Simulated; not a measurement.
## Li_Mg in LiMgVO4 (Cmcm), charge −1

One charge state (−1) of a antisite in LiMgVO4 (Cmcm), run in a cell of 56 host atoms with 1 Mg taken out and 1 Li put in.

Calculated with an electronic-structure code; plane-wave PAW DFT, PBEsol; relaxation and single points of a defect supercell at fixed charge in a uniform background.

## 1. The starting structure

The cell holds 56 atoms: 9 Li, 7 Mg, 8 V and 32 O. Its edges and angles: a = 10.594 Å, b = 8.385 Å, c = 10.248 Å, α = 68.5°, β = 47.4°, γ = 64.1°. It derives from LiMgVO4 (space group Cmcm). Nearest the centre at fractional (0.250, 0.750, 0.750): Li14 at 0.00 Å, O26 at 2.08 Å, O42 at 2.08 Å, O34 at 2.12 Å, O52 at 2.12 Å, O48 at 2.12 Å, O30 at 2.12 Å, Mg9 at 3.11 Å. The cell carries charge −1.

Screening for the image-charge correction: ε∞ = (3.63, 3.69, 3.60), ε0 = (12.15, 8.58, 7.38), from a response run on this crystal (DFPT, PBEsol) at that run's own cell.

The cell's shortest repeat is 8.4 Å.

## 2. Relaxation, PBEsol

Each atom starts 0.05 Å or so off its site in a random direction: a symmetric start keeps its symmetry, and would miss off-centre moves and Jahn–Teller distortions. Forces are taken at one point at (¼, ¼, ¼). The cell holds 1 electron more than the neutral one, with a uniform background that keeps it neutral on the whole.

The input, qm1.relax/input.yaml:

```yaml
crystal:
  lattice:
    - [0.0, 8.5717248, 6.22503206]
    - [5.61714234, 0.0, 6.22503206]
    - [5.61714234, 8.5717248, 0.0]
  atoms:
    - { symbol: Li, position: [0.4561773, 0.2938227, 0.2061773] }
    - { symbol: Li, position: [0.4561773, 0.2938227, 0.7061773] }
    - { symbol: Li, position: [0.9561773, 0.7938227, 0.2061773] }
    - { symbol: Li, position: [0.9561773, 0.7938227, 0.7061773] }
    - { symbol: Li, position: [0.0438227, 0.2061773, 0.2938227] }
    - { symbol: Li, position: [0.0438227, 0.2061773, 0.7938227] }
    - { symbol: Li, position: [0.5438227, 0.7061773, 0.2938227] }
    - { symbol: Li, position: [0.5438227, 0.7061773, 0.7938227] }
    - { symbol: Mg, position: [0.0, 0.5, 0.0] }
    - { symbol: Mg, position: [0.0, 0.5, 0.5] }
    - { symbol: Mg, position: [0.5, 0.0, 0.0] }
    - { symbol: Mg, position: [0.5, 0.0, 0.5] }
    - { symbol: Mg, position: [0.25, 0.75, 0.25] }
    - { symbol: Li, position: [0.25, 0.75, 0.75] }
    - { symbol: Mg, position: [0.75, 0.25, 0.25] }
    - { symbol: Mg, position: [0.75, 0.25, 0.75] }
    - { symbol: V, position: [0.30234376, 0.44765624, 0.05234376] }
    - { symbol: V, position: [0.30234376, 0.44765624, 0.55234376] }
    - { symbol: V, position: [0.80234376, 0.94765624, 0.05234376] }
    - { symbol: V, position: [0.80234376, 0.94765624, 0.55234376] }
    - { symbol: V, position: [0.19765624, 0.05234376, 0.44765624] }
    - { symbol: V, position: [0.19765624, 0.05234376, 0.94765624] }
    - { symbol: V, position: [0.69765624, 0.55234376, 0.44765624] }
    - { symbol: V, position: [0.69765624, 0.55234376, 0.94765624] }
    - { symbol: O, position: [0.35567399, 0.61446977, 0.38553023] }
    - { symbol: O, position: [0.35567399, 0.61446977, 0.88553023] }
    - { symbol: O, position: [0.85567399, 0.11446977, 0.38553023] }
    - { symbol: O, position: [0.85567399, 0.11446977, 0.88553023] }
    - { symbol: O, position: [0.25754378, 0.99245622, 0.26235582] }
    - { symbol: O, position: [0.25754378, 0.99245622, 0.76235582] }
    - { symbol: O, position: [0.75754378, 0.49245622, 0.26235582] }
    - { symbol: O, position: [0.75754378, 0.49245622, 0.76235582] }
    - { symbol: O, position: [0.24245622, 0.50754378, 0.23764418] }
    - { symbol: O, position: [0.24245622, 0.50754378, 0.73764418] }
    - { symbol: O, position: [0.74245622, 0.00754378, 0.23764418] }
    - { symbol: O, position: [0.74245622, 0.00754378, 0.73764418] }
    - { symbol: O, position: [0.36446977, 0.10567399, 0.39432601] }
    - { symbol: O, position: [0.36446977, 0.10567399, 0.89432601] }
    - { symbol: O, position: [0.86446977, 0.60567399, 0.39432601] }
    - { symbol: O, position: [0.86446977, 0.60567399, 0.89432601] }
    - { symbol: O, position: [0.14432601, 0.88553023, 0.11446977] }
    - { symbol: O, position: [0.14432601, 0.88553023, 0.61446977] }
    - { symbol: O, position: [0.64432601, 0.38553023, 0.11446977] }
    - { symbol: O, position: [0.64432601, 0.38553023, 0.61446977] }
    - { symbol: O, position: [0.48764418, 0.26235582, 0.49245622] }
    - { symbol: O, position: [0.48764418, 0.26235582, 0.99245622] }
    - { symbol: O, position: [0.98764418, 0.76235582, 0.49245622] }
    - { symbol: O, position: [0.98764418, 0.76235582, 0.99245622] }
    - { symbol: O, position: [0.01235582, 0.23764418, 0.00754378] }
    - { symbol: O, position: [0.01235582, 0.23764418, 0.50754378] }
    - { symbol: O, position: [0.51235582, 0.73764418, 0.00754378] }
    - { symbol: O, position: [0.51235582, 0.73764418, 0.50754378] }
    - { symbol: O, position: [0.13553023, 0.39432601, 0.10567399] }
    - { symbol: O, position: [0.13553023, 0.39432601, 0.60567399] }
    - { symbol: O, position: [0.63553023, 0.89432601, 0.10567399] }
    - { symbol: O, position: [0.63553023, 0.89432601, 0.60567399] }
  host:
    repeats: [1, 1, 1]
    atoms:
      - { symbol: Li, position: [0.4561773, 0.2938227, 0.2061773] }
      - { symbol: Li, position: [0.4561773, 0.2938227, 0.7061773] }
      # ... 54 more atoms of the perfect host
total_charge: -1
basis:
  ecutwfc: 420
  xc_grid: 2
hamiltonian:
  xc: pbesol
kpoints:
  mp_grid: { grid: [1, 1, 1], shift: [0.25, 0.25, 0.25] }
scf:
  occupations: { method: fixed }
  max_iter: 80
output:
  forces: true
  charged_corrections:
    epsilon: [3.63, 3.69, 3.6]
    static_epsilon: [12.15, 8.58, 7.38]
    defect_position: [0.25, 0.75, 0.75]
relax:
  f_tol: 0.02
  max_steps: 80
  random_displacement: { amplitude: 0.05, seed: 6810 }
checkpoint:
  write: "../qm1.relax.run"
  compress: false
  write_wavefunctions: true
  write_every: 100000
```

On the command line:

```console
$ dft run input.yaml --threads 4 --pin off --max-ram 7536MiB --backend cpu --events-out ev --progress --plain --runs-dir out
```

Numbers of over 12 decimals in the logs are rounded to 6 here.

Output:

```text
[... repeated set-up lines and file paths are left out, and long positions are rounded to six places ...]
Engine: dft, aarch64-unknown-linux-gnu
Pseudopotentials: kind: paw
Pseudopotential: Li, paw, valence charge 3, recommended cutoff 420 eV (normal), Li.paw
Pseudopotential: Mg, paw, valence charge 10, recommended cutoff 420 eV (normal), Mg.paw
Pseudopotential: V, paw, valence charge 13, recommended cutoff 420 eV (normal), V.paw
Pseudopotential: O, paw, valence charge 6, recommended cutoff 420 eV (normal), O.paw
Functional definition: PBEsol
  exchange = pbesol_x
  correlation = pbesol_c
Crystal: 56 atoms, lattice volume = 599.453 Å³
Basis set: ecut = 420 eV, 11639 PW (Γ), exchange–correlation on 144×120×144 points (8 copies of the dense FFT grid, shifted against one another)
Bands: 253, of which v1, the nominal top of the filled ones, is band 197 counted from 1 (196 counted from 0)
Symmetry: 1 space group operations
k-points: 1
Non-local potential: Li, projectors of the file, l = 0: 3, l = 1: 2, l = 2: 1
Non-local potential: Mg, projectors of the file, l = 0: 3, l = 1: 2, l = 2: 1
Non-local potential: V, projectors of the file, l = 0: 3, l = 1: 2, l = 2: 3, l = 3: 1
Non-local potential: O, projectors of the file, l = 0: 2, l = 1: 2, l = 2: 1
PAW form: soft (Blöchl's): semilocal exchange-correlation on the pseudo side does not see the compensation charge
PAW frozen core: Mg, regenerated for the run's functional, and the local potential with it (the file was generated under x = pbe(κ = 0.804, μ = 0.219515), c = pbe(β = 0.066725))
PAW frozen core: V, regenerated for the run's functional, and the local potential with it (the file was generated under x = pbe(κ = 0.804, μ = 0.219515), c = pbe(β = 0.066725))
PAW frozen core: O, regenerated for the run's functional, and the local potential with it (the file was generated under x = pbe(κ = 0.804, μ = 0.219515), c = pbe(β = 0.066725))
PAW one-centre angular grid: Li, 110 points (default); XC on 64 Gauss nodes
PAW one-centre angular grid: Mg, 110 points (default); XC on 64 Gauss nodes
PAW one-centre angular grid: V, 590 points (default); XC on 64 Gauss nodes
PAW one-centre angular grid: O, 110 points (default); XC on 64 Gauss nodes
Initial density: superposition of atomic densities (neutral atoms scaled as one to the charged cell's electrons: chi_scale 0, normalization atom), corrected by the library's trained network
Initial wavefunctions: pseudopotential atomic-orbital guess
Functional: x = pbesol(κ = 0.804, μ = 0.123457), c = pbesol(β = 0.046)
SCF iter   1: F=—  HF=-56292.202356 eV  |F-HF|=—  |Δ(HF+E_count)|=         —  Δρ=1.68e-2  dr2=1.22e0  ethr=1.77e-3  ⟨swp⟩=4.0  Hψ=773  notcnv=0  defer=52
preconditioner: auto → Resta (q_TF=auto, 2.544 Å⁻¹)  ε∞=5.4  [insulator: Δε(μ)=3.191 eV  Ē_g=11.527 eV  n_scr=174 (ndim 8)  ℏωp=24.3 eV  f_vac=0.016  ε∞_Penn≈5.4]
SCF iter   2: F=—  HF=-56291.808232 eV  |F-HF|=—  |Δ(HF+E_count)|=   3.94e-1  Δρ=4.42e-3  dr2=1.15e-1  ethr=3.10e-4  ⟨swp⟩=2.0  Hψ=363  notcnv=0  defer=52
SCF iter   3: F=—  HF=-56291.795734 eV  |F-HF|=—  |Δ(HF+E_count)|=   1.25e-2  Δρ=3.68e-3  dr2=9.70e-2  ethr=2.91e-5  ⟨swp⟩=3.0  Hψ=395  notcnv=0  defer=54
SCF iter   4: F=—  HF=-56291.785840 eV  |F-HF|=—  |Δ(HF+E_count)|=   9.89e-3  Δρ=1.43e-3  dr2=1.21e-2  ethr=2.46e-5  ⟨swp⟩=3.0  Hψ=301  notcnv=0  defer=54
SCF iter   5: F=—  HF=-56291.786095 eV  |F-HF|=—  |Δ(HF+E_count)|=   2.55e-4  Δρ=9.47e-4  dr2=5.79e-3  ethr=3.07e-6  ⟨swp⟩=2.0  Hψ=392  notcnv=0  defer=54
SCF iter   6: F=—  HF=-56291.786289 eV  |F-HF|=—  |Δ(HF+E_count)|=   1.94e-4  Δρ=3.25e-4  dr2=7.34e-4  ethr=1.47e-6  ⟨swp⟩=3.0  Hψ=406  notcnv=0  defer=54
SCF iter   7: F=—  HF=-56291.786297 eV  |F-HF|=—  |Δ(HF+E_count)|=   8.29e-6  Δρ=2.28e-4  dr2=3.62e-4  ethr=1.86e-7  ⟨swp⟩=2.0  Hψ=354  notcnv=0  defer=54
SCF iter   8: F=—  HF=-56291.786294 eV  |F-HF|=—  |Δ(HF+E_count)|=   3.30e-6  Δρ=7.80e-5  dr2=4.95e-5  ethr=9.20e-8  ⟨swp⟩=2.0  Hψ=297  notcnv=0  defer=54
SCF iter   9: F=—  HF=-56291.786299 eV  |F-HF|=—  |Δ(HF+E_count)|=   5.04e-6  Δρ=5.59e-5  dr2=2.36e-5  ethr=1.26e-8  ⟨swp⟩=2.0  Hψ=298  notcnv=0  defer=54
SCF iter  10: F=-56291.786293 eV  HF=-56291.786298 eV  |F-HF|=5.32e-6  |Δ(HF+E_count)|=   8.73e-7  Δρ=3.04e-5  dr2=7.13e-6  ethr=2.54e-9  ⟨swp⟩=2.0  Hψ=686  notcnv=0
SCF 1 converged in 10 iterations: F = -56291.786293 eV  dr2 = 7.13e-6
  greatest PAW one-centre occupation: 1.000 electrons in one spin orbital (limit 2), on the Mg atom at site 15 (counted from 0), in its partial waves of l = 0
relax step   1: F+E_penalty+E_count = -56291.78629302 eV  Δ(F+E_penalty+E_count) = +0.000e0 eV  max|allowed force component| = 3.153e0 eV/Å  Δτ_max = 0.0000 Å  (10 SCF iters, dr2 threshold 1.00e-5 eV, accepted)
[... the SCF cycles and remarks between the steps are left out from here to the last step ...]
relax step   2: F+E_penalty+E_count = -56292.93966730 eV  Δ(F+E_penalty+E_count) = -1.153e0 eV  max|allowed force component| = 1.543e0 eV/Å  Δτ_max = 0.0622 Å  (8 SCF iters, dr2 threshold 1.00e-4 eV, accepted)
relax step   3: F+E_penalty+E_count = -56293.22531495 eV  Δ(F+E_penalty+E_count) = -2.856e-1 eV  max|allowed force component| = 2.733e-1 eV/Å  Δτ_max = 0.2000 Å  (8 SCF iters, dr2 threshold 1.00e-4 eV, accepted)
relax step   4: F+E_penalty+E_count = -56293.33123280 eV  Δ(F+E_penalty+E_count) = -1.059e-1 eV  max|allowed force component| = 4.961e-2 eV/Å  Δτ_max = 0.1833 Å  (9 SCF iters, dr2 threshold 4.67e-6 eV, accepted)
SCF iter   1: F=—  HF=-56293.334155 eV  |F-HF|=—  |Δ(HF+E_count)|=         —  Δρ=1.02e-3  dr2=6.36e-3  ethr=1.20e-5  ⟨swp⟩=5.0  Hψ=460  notcnv=0  defer=51
SCF iter   2: F=—  HF=-56293.333557 eV  |F-HF|=—  |Δ(HF+E_count)|=   5.98e-4  Δρ=6.32e-4  dr2=1.93e-3  ethr=1.61e-6  ⟨swp⟩=2.0  Hψ=279  notcnv=0  defer=54
SCF iter   3: F=—  HF=-56293.333429 eV  |F-HF|=—  |Δ(HF+E_count)|=   1.28e-4  Δρ=4.38e-4  dr2=1.37e-3  ethr=4.89e-7  ⟨swp⟩=2.0  Hψ=364  notcnv=0  defer=54
SCF iter   4: F=—  HF=-56293.333278 eV  |F-HF|=—  |Δ(HF+E_count)|=   1.51e-4  Δρ=2.04e-4  dr2=3.13e-4  ethr=3.48e-7  ⟨swp⟩=2.0  Hψ=308  notcnv=0  defer=48
SCF iter   5: F=—  HF=-56293.333188 eV  |F-HF|=—  |Δ(HF+E_count)|=   9.00e-5  Δρ=6.14e-5  dr2=1.67e-5  ethr=7.94e-8  ⟨swp⟩=2.0  Hψ=306  notcnv=0  defer=43
SCF iter   6: F=—  HF=-56293.334069 eV  |F-HF|=—  |Δ(HF+E_count)|=   8.81e-4  Δρ=3.65e-5  dr2=8.03e-6  ethr=4.25e-9  ⟨swp⟩=2.0  Hψ=390  notcnv=0  defer=43
SCF iter   7: F=—  HF=-56293.334068 eV  |F-HF|=—  |Δ(HF+E_count)|=   6.99e-7  Δρ=1.25e-5  dr2=1.03e-6  ethr=2.04e-9  ⟨swp⟩=2.0  Hψ=308  notcnv=0  defer=43
SCF iter   8: F=—  HF=-56293.334069 eV  |F-HF|=—  |Δ(HF+E_count)|=   2.99e-7  Δρ=1.12e-5  dr2=8.28e-7  ethr=2.60e-10  ⟨swp⟩=2.0  Hψ=394  notcnv=0  defer=43
SCF iter   9: F=-56293.334069 eV  HF=-56293.334069 eV  |F-HF|=2.70e-8  |Δ(HF+E_count)|=   2.79e-8  Δρ=2.31e-6  dr2=3.05e-8  ethr=2.54e-11  ⟨swp⟩=3.0  Hψ=827  notcnv=0
SCF 5 converged in 9 iterations: F = -56293.334069 eV  dr2 = 3.05e-8
relax step   5: F+E_penalty+E_count = -56293.33406857 eV  Δ(F+E_penalty+E_count) = -2.836e-3 eV  max|allowed force component| = 1.802e-2 eV/Å  Δτ_max = 0.0226 Å  (9 SCF iters, accepted)
NSCF: frozen V_eff on 1 k-points
the band table was solved once a step of the walk had ended and its energy, with any forces and stress, was formed, with the checks that follow a solve (1031 applications of the Hamiltonian). They found nothing against the state; [...]
SCF converged after 9 iterations
Free energy (F): -56293.334069 eV
Harris-Foulkes:  -56293.334069 eV  (|F-HF|=2.70e-8)
Internal energy: -56293.334069 eV  (E = F + TS)
E sigma→0 (E₀):  -56293.334069 eV
Fermi energy:    5.077958 eV
--- Per-component energies (eV) ---
  E_band       = -5638.798800
  E_kinetic    = 9050.221308
  E_local      = -35303.414955  (includes V_loc(G=0)·N_el)
  E_nonlocal   = 1527.743320
  E_hartree    = 13392.069810
  E_xc         = -3680.912008
  E_vxc        = -4717.214797  (∫ρ·V_xc dr)
  E_paw        = -15691.328777  (= ΣΔE_a)
  E_vpaw       = -2980.354299  (= ΣTr[D̂ρ^β])
  E_aug_tail   = 0.081183  (compensation charges beyond the density's cutoff)
  E_ewald      = -25590.532630
  E_core_change = 2.738682  (= ΣΔE_core)
  E_smearing   = -0.000000  (= −TS)
  E_closure    = 0.000000  (closes the sum)
  E_deformation_potential = -15.543501  (in the stress; not in F)
  Σ components = -56293.334069   (vs F -56293.334069, Δ=0.00e0)
--- Forces (eV/Å), atoms counted from 1 ---
  atom   1  Li    -0.00021446     0.01767341     0.00761292
  atom   2  Li    -0.00272863     0.00042656    -0.00066733
  [... 5 atoms left out ...]
  atom   8  Li    -0.00041529    -0.00304969     0.01191304
  atom   9  Mg     0.00110582    -0.00818623     0.00345891
  [... 2 atoms left out ...]
  atom  12  Mg     0.00140540     0.00627620    -0.00654559
  [... 1 atom left out ...]
  atom  14  Li     0.00017159    -0.00478473    -0.00033458
  [... 11 atoms left out ...]
  atom  26  O      0.00026559     0.00151912    -0.00954768
  [... 3 atoms left out ...]
  atom  30  O     -0.00352267    -0.00098194     0.00367595
  [... 3 atoms left out ...]
  atom  34  O      0.00086334    -0.00199109    -0.00259176
  [... 7 atoms left out ...]
  atom  42  O     -0.00214288    -0.00056401     0.00706482
  [... 5 atoms left out ...]
  atom  48  O     -0.00248503    -0.00346621    -0.00313155
  [... 3 atoms left out ...]
  atom  52  O      0.00305835     0.00074992     0.00420635
  [... 4 atoms left out ...]
  max |Σ_I F_I| component: 1.05e-5 eV/Å
--- Charged-cell corrections in eV (Makov–Payne, q = -1.000 e, ε = [12.150, 8.580, 7.380]) ---
  F (periodic)     = -56293.334069  (uncorrected; the corrections below are reported, never added to it)
  E_corr1          = +0.266744  (monopole, q²α_M/2ε̄L, of the cell on which ε is isotropic)
  F Makov-Payne    = -56293.067324  (F + E_corr1; no measured alignment; for a localised charge, not one spread in a band: unchecked)
  no potential alignment in this run, which stands beside a crystal: run the host's input off dft write-host-input, and read the two finished runs by dft place-levels (neither reads a slab, a wire or a sheet, whose cell leaves a vacuum)
--- Band table (eV) ---
  k-point 0: bands = ["-66.9663", "-66.9659", "-66.9570", "-66.9568", [... 245 left out ...] "14.9546", "15.0489", "15.3046", "15.4858"]
--- Relaxed structure (5 steps of the walk, 5 accepted, 0 SCFs on fresh bases) ---
  F+E_penalty+E_count = -56293.33406857 eV   max|allowed force component| = 1.802e-2 eV/Å
  atoms:
    - { symbol: Li, position: [0.455753, 0.292913, 0.206521] }
    - { symbol: Li, position: [0.453143, 0.298467, 0.706910] }
    [... 5 atoms left out ...]
    - { symbol: Li, position: [0.540196, 0.706830, 0.793833] }
    - { symbol: Mg, position: [0.002486, 0.501971, -0.002036] }
    [... 2 atoms left out ...]
    - { symbol: Mg, position: [0.496714, -0.002028, 0.502069] }
    [... 1 atom left out ...]
    - { symbol: Li, position: [0.249768, 0.749870, 0.750157] }
    [... 11 atoms left out ...]
    - { symbol: O, position: [0.356297, 0.611576, 0.888535] }
    [... 3 atoms left out ...]
    - { symbol: O, position: [0.258328, 1.000322, 0.762491] }
    [... 3 atoms left out ...]
    - { symbol: O, position: [0.240859, 0.499515, 0.737620] }
    [... 7 atoms left out ...]
    - { symbol: O, position: [0.142925, 0.888467, 0.611576] }
    [... 5 atoms left out ...]
    - { symbol: O, position: [0.978026, 0.762107, 1.000475] }
    [... 3 atoms left out ...]
    - { symbol: O, position: [0.521073, 0.737803, 0.499729] }
    [... 4 atoms left out ...]
```

Wall time 43 s (4 threads of Arm Neoverse V1, shared host); peak memory 1.2 GiB.

The steps of the relaxation:

| step | energy less that of the first step (eV) | largest force component (eV/Å) |
| --- | --- | --- |
| 1 | 0.0000 | 3.1532 |
| 2 | -1.1534 | 1.5429 |
| 3 | -1.4390 | 0.2733 |
| 4 | -1.5449 | 0.0496 |
| 5 | -1.5478 | 0.0180 |

The atoms that moved most (Å, from the sites as typed, ahead of the random displacement, the mean shift of all atoms taken out):

| atom | dx | dy | dz | length |
| --- | --- | --- | --- | --- |
| O48 | 0.044 | -0.010 | -0.059 | 0.074 |
| O34 | -0.045 | -0.011 | -0.057 | 0.074 |
| O30 | 0.045 | 0.011 | 0.057 | 0.073 |
| O52 | -0.043 | 0.011 | 0.058 | 0.073 |
| Li7 | 0.036 | 0.016 | -0.013 | 0.041 |
| Li3 | -0.035 | -0.015 | 0.013 | 0.041 |
| Li6 | -0.032 | 0.015 | -0.014 | 0.038 |
| Li2 | 0.030 | -0.016 | 0.013 | 0.037 |

The largest force component ends at 0.0180 eV/Å, within the tolerance of 0.02 eV/Å. The energy fell by 1.55 eV, counted from the randomly displaced start.

Neighbours of Li14 at the end:

| atom | distance (Å) |
| --- | --- |
| O26 | 2.109 |
| O42 | 2.113 |
| O52 | 2.193 |
| O30 | 2.193 |
| O48 | 2.195 |
| O34 | 2.195 |
| Mg12 | 3.082 |
| Mg9 | 3.083 |

[end of part 1 of 2]

[Logs are printed without paths, hosts, clocks, repeated set-up lines and the standing remarks that a program may print on its own settings, such as how far it seeks lower states.]

[Hosts, paths, dates, database ids (printed as entryN), source tags and the programs' standing remarks are cut or masked in the printed files.]

[A defect's name tells the site on which it was built; relaxed atoms can leave that site.]

[For some hosts the program warned that the k-mesh of the response run may be too coarse for force constants and the static dielectric constant; such warnings are not shown here.]
